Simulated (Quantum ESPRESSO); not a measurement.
**InP (F-43m): potentials for phonons**

Wanted: the same phonon run on InP (F-43m) at several levels.

Program: Quantum ESPRESSO 7.5. Level of theory: DFT LDA, scalar-relativistic, plane waves, PseudoDojo norm-conserving pseudopotentials. Results are calculated unless marked as measured.

Experimental background.

“Effect of the Indentation Load on the Raman Spectra of the InP Crystal” (2022, pmc:9331096) reports for InP, zinc blende (B3), by confocal micro-Raman, 532 nm (undoped (001) wafer, vertical gradient freeze, not indented): Raman mode (TO) 306.9 ± 0.3 cm⁻¹ [TO mode is forbidden in backscattering from a (001) surface, so the line is weak].

This is a report of a sequence of runs, with most program output left out.

The database entry behind the starting cell differs from later determinations by our own check (0.1 to 0.3 % short, probably kX units), so it need not match the best structure at ambient conditions.

### Step 1. The starting structure

Symmetry: F-43m, No. 216, cubic system. The conventional cell has a = 5.861 Å, b = 5.861 Å, c = 5.861 Å, α = 90.00°, β = 90.00°, γ = 90.00°. In has 4 P at 2.54 Å nearest. Nearest to P lie 4 In at 2.54 Å. Farther neighbours are not listed.

### Step 2. A first look

A cheap run with smearing and empty bands tells whether the crystal has a gap, which decides between fixed occupations and smearing later on.

The input, probe.in:

```
&CONTROL
  calculation = 'scf'
  prefix      = 'x'
  outdir      = './tmp'
  pseudo_dir  = './pseudo'
  tprnfor     = .true.
  tstress     = .true.
  verbosity   = 'high'
/
&SYSTEM
  ibrav       = 0
  nat         = 2
  ntyp        = 2
  ecutwfc     = 70.0
  occupations = 'smearing'
  smearing    = 'gaussian'
  degauss     = 0.01
/
&ELECTRONS
  conv_thr         = 1.0d-07
  mixing_beta      = 0.7
  electron_maxstep = 100
/
ATOMIC_SPECIES
 In    114.8180  In.upf
 P      30.9738  P.upf
CELL_PARAMETERS angstrom
    -2.930500000    0.000000000    2.930500000
     0.000000000    2.930500000    2.930500000
    -2.930500000    2.930500000    0.000000000
ATOMIC_POSITIONS crystal
 In     0.000000000   0.000000000   0.000000000
 P      0.250000000   0.250000000   0.250000000
K_POINTS automatic
 6 6 6 0 0 0
```

Started as:

```
$ OMP_NUM_THREADS=1 mpirun -n 4 pw.x -nk 4 -in probe.in > probe.out
```

The job ended after 3.7 s (4 MPI ranks of Arm Neoverse V1, shared host; 14 s of CPU time).

Numbers from this step:

```
volume per atom   : 25.17 Å³
pressure          : -1.393 GPa
gap on the k-mesh : 0.4830 eV
```

A gap of 0.48 eV opens on this mesh, so the crystal is taken as an insulator; the start stands at -1.4 GPa.

### Step 3. Relaxation

The relaxation runs at a cutoff a fifth above that of the response, since stress converges more slowly with the basis than frequencies do. Forces and stress are brought to rest with tight thresholds.

The input, relax.in:

```
&CONTROL
  calculation   = 'vc-relax'
  prefix        = 'x'
  outdir        = './tmp'
  pseudo_dir    = './pseudo'
  tprnfor       = .true.
  tstress       = .true.
  forc_conv_thr = 2.0d-05
  etot_conv_thr = 1.0d-07
  nstep         = 40
/
&SYSTEM
  ibrav       = 0
  nat         = 2
  ntyp        = 2
  ecutwfc     = 84
  occupations = 'fixed'
  nbnd        = 11
/
&ELECTRONS
  conv_thr         = 1.0d-11
  mixing_beta      = 0.7
  electron_maxstep = 100
/
&IONS
/
&CELL
  press_conv_thr = 0.2
/
ATOMIC_SPECIES
 In    114.8180  In.upf
 P      30.9738  P.upf
CELL_PARAMETERS angstrom
    -2.930500000    0.000000000    2.930500000
     0.000000000    2.930500000    2.930500000
    -2.930500000    2.930500000    0.000000000
ATOMIC_POSITIONS crystal
 In     0.000000000   0.000000000   0.000000000
 P      0.250000000   0.250000000   0.250000000
K_POINTS automatic
 10 10 10 0 0 0
```

Started as:

```
$ OMP_NUM_THREADS=1 mpirun -n 4 pw.x -nk 4 -in relax.in > relax.out
```

The job ended after 60 s (4 MPI ranks; 4 min of CPU time).

The steps of the relaxation:

```csv
step,energy less that of the first step (eV),largest force (eV/Å),pressure (GPa),volume (Å³)
1,0.0000,0.0000,-1.34,50.33
2,-0.0024,0.0000,-0.89,49.99
3,-0.0041,0.0000,-0.18,49.48
4,-0.0042,0.0000,0.00,49.35
5,-0.0042,0.0000,0.00,49.35
6,-0.0042,0.0000,0.00,49.35
```

```csv
"conventional cell, symmetrised",before,after,change
a (Å),5.861,5.823,-0.7 %
b (Å),5.861,5.823,-0.7 %
c (Å),5.861,5.823,-0.7 %
volume (Å³/atom),25.17,24.68,-2.0 %
```

Final coordinates:

```cif
data_structure
_symmetry_space_group_name_H-M 'P 1'
_symmetry_Int_Tables_number 1
_cell_length_a 4.1172
_cell_length_b 4.1172
_cell_length_c 4.1172
_cell_angle_alpha 60.000
_cell_angle_beta 60.000
_cell_angle_gamma 60.000
_cell_volume 49.35
loop_
_atom_site_label
_atom_site_type_symbol
_atom_site_fract_x
_atom_site_fract_y
_atom_site_fract_z
_atom_site_occupancy
In1 In 0.00000 0.00000 0.00000 1
P2 P 0.25000 0.25000 0.25000 1
```

The last row of the table of steps is pw.x's closing run on a basis chosen anew for the final cell, so its energy can jump.

Read from the output:

```
volume per atom   : 24.68 Å³
pressure          : 0.002 GPa
gap on the k-mesh : 0.5949 eV
```

The volume changes by -2.0 % from the cell with which this run began.

### Step 4. Ground state

Perturbation theory inherits every error of the wavefunctions, so the threshold is set near the limit of the arithmetic. With a gap, occupations are fixed, which also allows the response to an electric field.

The input, scf.in:

```
&CONTROL
  calculation = 'scf'
  prefix      = 'x'
  outdir      = './tmp'
  pseudo_dir  = './pseudo'
  tprnfor     = .true.
  tstress     = .true.
/
&SYSTEM
  ibrav       = 0
  nat         = 2
  ntyp        = 2
  ecutwfc     = 70.0
  occupations = 'fixed'
  nbnd        = 11
/
&ELECTRONS
  conv_thr         = 1.0d-12
  mixing_beta      = 0.7
  electron_maxstep = 100
/
ATOMIC_SPECIES
 In    114.8180  In.upf
 P      30.9738  P.upf
CELL_PARAMETERS angstrom
    -2.911293196    0.000000000    2.911293196
     0.000000000    2.911293196    2.911293196
    -2.911293196    2.911293196    0.000000000
ATOMIC_POSITIONS crystal
 In     0.000000000   0.000000000   0.000000000
 P      0.250000000   0.250000000   0.250000000
K_POINTS automatic
 12 12 12 0 0 0
```

Started as:

```
$ OMP_NUM_THREADS=1 mpirun -n 4 pw.x -nk 4 -in scf.in > scf.out
```

Wall time 18 s (4 MPI ranks).

This step gave:

| Item | Value |
| --- | --- |
| pressure | 0.003000 GPa |
| gap on the k-mesh | 0.5951 eV |

The cell stands at 0.0030 GPa, close enough for phonons.

### Step 5. Linear response at Γ

At q = 0 one unit cell holds all displacements; symmetry groups them into irreducible representations that are solved one by one. The response to a field gives ε∞ and the Born charges, which polar modes need.

The input, ph.in:

```
phonons
&INPUTPH
  prefix = 'x'
  outdir = './tmp'
  fildyn = 'g.dyn'
  tr2_ph = 1.0d-18
  epsil  = .true.
/
0.000000000000 0.000000000000 0.000000000000
```

Started as:

```
$ OMP_NUM_THREADS=1 mpirun -n 4 ph.x -nk 4 -in ph.in > ph.out
```

Run time: 7.2 min. Hardware: 4 MPI ranks; 29 min of CPU time.

Read from the output:

```
miss of the charge sum rule                                       : 0.02275 e
largest acoustic frequency at the zone centre before the sum rule : -0.64 cm⁻¹
highest optical zone-centre mode (no LO-TO term)                  : 304.2 cm⁻¹
lowest optical zone-centre mode                                   : 304.2 cm⁻¹
mean high-frequency dielectric constant                           : 13.17
largest Born charge in size (third of the trace)                  : 2.492 e
```

Born charge (rows field, columns displacement), before the sum rule (e), principal values of the symmetric part by kind of site:

```csv
atom,atoms with these values,low,middle,high,mean
In1,1,2.47,2.47,2.47,2.47
P2,1,-2.49,-2.49,-2.49,-2.49
```

In full for In1:

```
2.47 0.00 0.00
0.00 2.47 0.00
0.00 0.00 2.47
```

High-frequency dielectric tensor:

```
13.17  0.00  0.00
 0.00 13.17  0.00
 0.00  0.00 13.17
```

The acoustic modes at Γ come out as far as 0.6 cm⁻¹ from zero, where they should vanish, a small numerical error; the Born charges miss their sum rule by 0.023 e, which is fair.

### Step 6. Zone-centre analysis

A rigid shift of the crystal must cost nothing, but grids and finite bases break this; the acoustic sum rule is imposed before the matrix is diagonalised again. With Born charges the intensities follow, and the static dielectric tensor.

The input, dynmat.in:

```
&INPUT
  fildyn = 'g.dyn'
  asr    = 'simple'
  fileig = 'dynmat.eig'
  lperm  = .true.
/
```

Started as:

```
$ dynmat.x -in dynmat.in > dynmat.out
```

Wall time 0.45 s (1 thread).

Read from the output:

* mean static dielectric constant: 15.89

Unit eigenvectors of the mass-weighted matrix after the sum rule; no LO-TO term. Modes at Γ, with each element's share of the kinetic energy:

```csv
mode,frequency (cm⁻¹),symmetry,In %,P %
1,0.0,acoustic,79,21
2,0.0,acoustic,79,21
3,0.0,acoustic,79,21
4,304.2,T2,21,79
5,304.2,T2,21,79
6,304.2,T2,21,79
```

Displacements in mode 5 (304.2 cm⁻¹), the largest set to 1:
```
In1  0.00  0.00 -0.27
P2   0.00  0.00  1.00
```

Degenerate modes summed, no LO-TO term. Infrared lines, with heights relative to the strongest:

```csv
position (cm⁻¹),lines merged,label,"IR intensity, relative"
304,3,T2,100
```

Static dielectric tensor (ions relaxed, fixed cell):

```
15.89  0.00  0.00
 0.00 15.89  0.00
 0.00  0.00 15.89
```

The rule moves no optical mode by more than 0.1 cm⁻¹.

### Step 7. Modes along a direction of q (1 0 0)

A longitudinal polar mode sets up a macroscopic field that stiffens it; the term hangs on the direction from which q goes to zero.

The input, dynmat.in:

```
&INPUT
  fildyn = 'g.dyn'
  asr    = 'simple'
  fileig = 'dynmat.eig'
  q(1)   = 1.0
  q(2)   = 0.0
  q(3)   = 0.0
/
```

Started as:

```
$ dynmat.x -in dynmat.in > dynmat.out
```

The job ended after 0.45 s (1 thread).

Read from the output:

```yaml
highest_mode_moved_by_the_lo_to_term: 334.1 cm⁻¹
```

Zone-centre frequencies as printed; negative means imaginary. Modes:

```csv
mode,frequency (cm⁻¹)
1,0
2,0
3,0
4,304.2
5,304.2
6,334.1
```

The field moves one mode, from 304 to 334 cm⁻¹; the others stay.

### Step 8. Relaxation, LDA, JTH PAW

Each level has its own equilibrium cell, and frequencies belong to that cell.

The potential files change with the level, under the same file names as before.

This step: DFT LDA, scalar-relativistic, plane waves, JTH PAW pseudopotentials (Quantum ESPRESSO 7.5).

relax.in: that of step 3 with these lines changed.

```diff
@@ -15,3 +15,4 @@
   ntyp        = 2
-  ecutwfc     = 84
+  ecutwfc     = 48
+  ecutrho     = 240.0
   occupations = 'fixed'
@@ -33,5 +34,5 @@
 CELL_PARAMETERS angstrom
-    -2.930500000    0.000000000    2.930500000
-     0.000000000    2.930500000    2.930500000
-    -2.930500000    2.930500000    0.000000000
+    -2.911293196    0.000000000    2.911293196
+     0.000000000    2.911293196    2.911293196
+    -2.911293196    2.911293196    0.000000000
 ATOMIC_POSITIONS crystal
```

Started as:

```
$ OMP_NUM_THREADS=1 mpirun -n 4 pw.x -nk 4 -in relax.in > relax.out
```

It took 36 s on 4 MPI ranks.

Little changed from the start: no atom moved by 0.005 Å and no cell edge by 0.1 %.

Numbers from this step:

| Item | Value |
| --- | --- |
| volume per atom | 24.71 Å³ |
| pressure | -0.002 GPa |
| gap on the k-mesh | 0.5633 eV |

### Step 9. Self-consistent run for the response, LDA, JTH PAW

scf.in: that of step 4 with these lines changed.

```diff
@@ -12,3 +12,4 @@
   ntyp        = 2
-  ecutwfc     = 70.0
+  ecutwfc     = 40.0
+  ecutrho     = 200.0
   occupations = 'fixed'
@@ -25,5 +26,5 @@
 CELL_PARAMETERS angstrom
-    -2.911293196    0.000000000    2.911293196
-     0.000000000    2.911293196    2.911293196
-    -2.911293196    2.911293196    0.000000000
+    -2.912680495    0.000000000    2.912680495
+     0.000000000    2.912680495    2.912680495
+    -2.912680495    2.912680495    0.000000000
 ATOMIC_POSITIONS crystal
```

Started as:

```
$ OMP_NUM_THREADS=1 mpirun -n 4 pw.x -nk 4 -in scf.in > scf.out
```

It took 6.5 s on 4 MPI ranks.

Numbers from this step:

```yaml
pressure: -0.3960 GPa
gap_on_the_k_mesh: 0.5631 eV
```

### Step 10. Linear response at Γ, LDA, JTH PAW

It starts from a fresh copy of the ground state of step 9.

ph.in is that of step 5.

Started as:

```
$ OMP_NUM_THREADS=1 mpirun -n 4 ph.x -nk 4 -in ph.in > ph.out
```

Wall time 91 s (4 MPI ranks).

This step gave:

- miss of the charge sum rule: 0.01630 e
- largest acoustic frequency at the zone centre before the sum rule: 1.43 cm⁻¹
- highest optical zone-centre mode (no LO-TO term): 303.5 cm⁻¹
- lowest optical zone-centre mode: 303.5 cm⁻¹
- mean high-frequency dielectric constant: 13.63
- largest Born charge in size (third of the trace): 2.508 e

Born charge (rows field, columns displacement), before the sum rule (e), principal values of the symmetric part by kind of site:

```csv
atom,atoms with these values,low,middle,high,mean
In1,1,2.49,2.49,2.49,2.49
P2,1,-2.51,-2.51,-2.51,-2.51
```

In full for In1:

```
2.49 0.00 0.00
0.00 2.49 0.00
0.00 0.00 2.49
```

The acoustic modes at Γ come out as far as 1.4 cm⁻¹ from zero, where they should vanish, a small numerical error; the Born charges miss their sum rule by 0.016 e, which is good.

### Step 11. Modes with the sum rule, LDA, JTH PAW

The input, dynmat.in:

```
&INPUT
  fildyn = 'g.dyn'
  asr    = 'simple'
  fileig = 'dynmat.eig'
  lperm  = .true.
/
```

Started as:

```
$ dynmat.x -in dynmat.in > dynmat.out
```

Wall time 0.46 s (1 thread).

This step gave:

| Property | Result |
| --- | --- |
| mean static dielectric constant | 16.40 |

Unit eigenvectors of the mass-weighted matrix after the sum rule; no LO-TO term. Modes at Γ, with each element's share of the kinetic energy:

```csv
mode,frequency (cm⁻¹),symmetry,In %,P %
1,0.0,acoustic,79,21
2,0.0,acoustic,79,21
3,0.0,acoustic,79,21
4,303.5,T2,21,79
5,303.5,T2,21,79
6,303.5,T2,21,79
```

With LDA and JTH PAW the highest optical mode lies at 303 cm⁻¹, -0.2 % from the first level, in a cell 0.1 % larger.

### Step 12. The ladder

Simple sum rule. Levels:

```csv
functional,potentials,ecutwfc (Ry),k mesh,volume (Å³/atom),pressure (GPa),gap (eV),optical mode 1 (cm⁻¹),optical mode 2 (cm⁻¹),optical mode 3 (cm⁻¹),mean ε∞,CPU time (s)
LDA,PseudoDojo norm-conserving,70,12x12x12,24.68,0,0.595,304.2,304.2,304.2,13.17,1800
LDA,JTH PAW,40,12x12x12,24.71,-0.4,0.563,303.5,303.5,303.5,13.63,387.1
```

### Step 13. What came out

| Property | Result |
| --- | --- |
| space group after relaxation | F-43m |
| volume per atom | 24.7 Å³ |
| gap on the k-mesh | 0.595 eV |
| highest optical zone-centre mode (no LO-TO term) | 304.2 cm⁻¹ |
| highest mode moved by the LO-TO term (probably not converged in the k mesh) | 334.1 cm⁻¹ |
| mean high-frequency dielectric constant (probably not converged in the k mesh) | 13.2 |
| largest Born charge in size (third of the trace) (probably not converged in the k mesh) | 2.49 e |
| mean static dielectric constant (probably not converged in the k mesh) | 15.9 |
| imaginary optical modes at the zone centre, first level (no q mesh in this session) | none |
| highest listed optical mode, LDA with PseudoDojo NC | 304.2 cm⁻¹ |
| highest listed optical mode, LDA with JTH PAW | 303.5 cm⁻¹ |

What this shows: Counted from their means, the levels span 0.1 % in volume and 0.2 % in the highest listed mode, with one functional throughout. Left out of this account: PBE+D3(BJ) with GBRV ultrasoft, since it is gradient-corrected and no frozen-mode check or second program bears its response out; PBE with PseudoDojo NC, since it is gradient-corrected and no frozen-mode check or second program bears its response out; Wu-Cohen GGA with GBRV ultrasoft, since it is gradient-corrected and no frozen-mode check or second program bears its response out; vdW-DF-cx with GBRV ultrasoft, since it is gradient-corrected and no frozen-mode check or second program bears its response out. What is said of the levels holds for those shown. At the LDA level the optical modes of InP (F-43m) at the zone centre (no LO-TO term) lie at 304 cm⁻¹. Along the directions run, the highest mode that the macroscopic field moves lies at 334 cm⁻¹. Lattice motion raises the mean dielectric constant from 13.17 to 15.89. ε∞, the Born charges and what follows from them are probably not converged in the k mesh. The Lyddane-Sachs-Teller relation holds: (ωLO/ωTO)² is 1.21 and ε₀/ε∞ is 1.21. These are harmonic frequencies at zero temperature: anharmonic shifts and linewidths and thermal expansion are left out.

Calculation against experiment:

| quantity | measured | LDA PseudoDojo norm-conserving, Quantum ESPRESSO | LDA JTH, Quantum ESPRESSO |
| --- | --- | --- | --- |
| Raman mode, TO (cm⁻¹) | 306.9 | 304 (-0.9 %) | 304 (-1.1 %) |

Measured values from pmc:9331096 (2022).

**Verdict.** The Raman mode is off by -0.9 % at LDA PseudoDojo norm-conserving, Quantum ESPRESSO: good agreement. The grades are ours: good and fair within 3 and 7 % for the Raman mode. Zero-point motion and thermal expansion are not in the computed Raman mode. Limits of convergence are named above.

[Host names and launcher messages were left out of these logs when they were recorded.]

[Logs are printed without paths, hosts, clocks, repeated set-up lines and the standing remarks that a program may print on its own settings, such as how far it seeks lower states.]

[Hosts, paths, dates, database ids (printed as entryN), source tags and the programs' standing remarks are cut or masked in the printed files.]
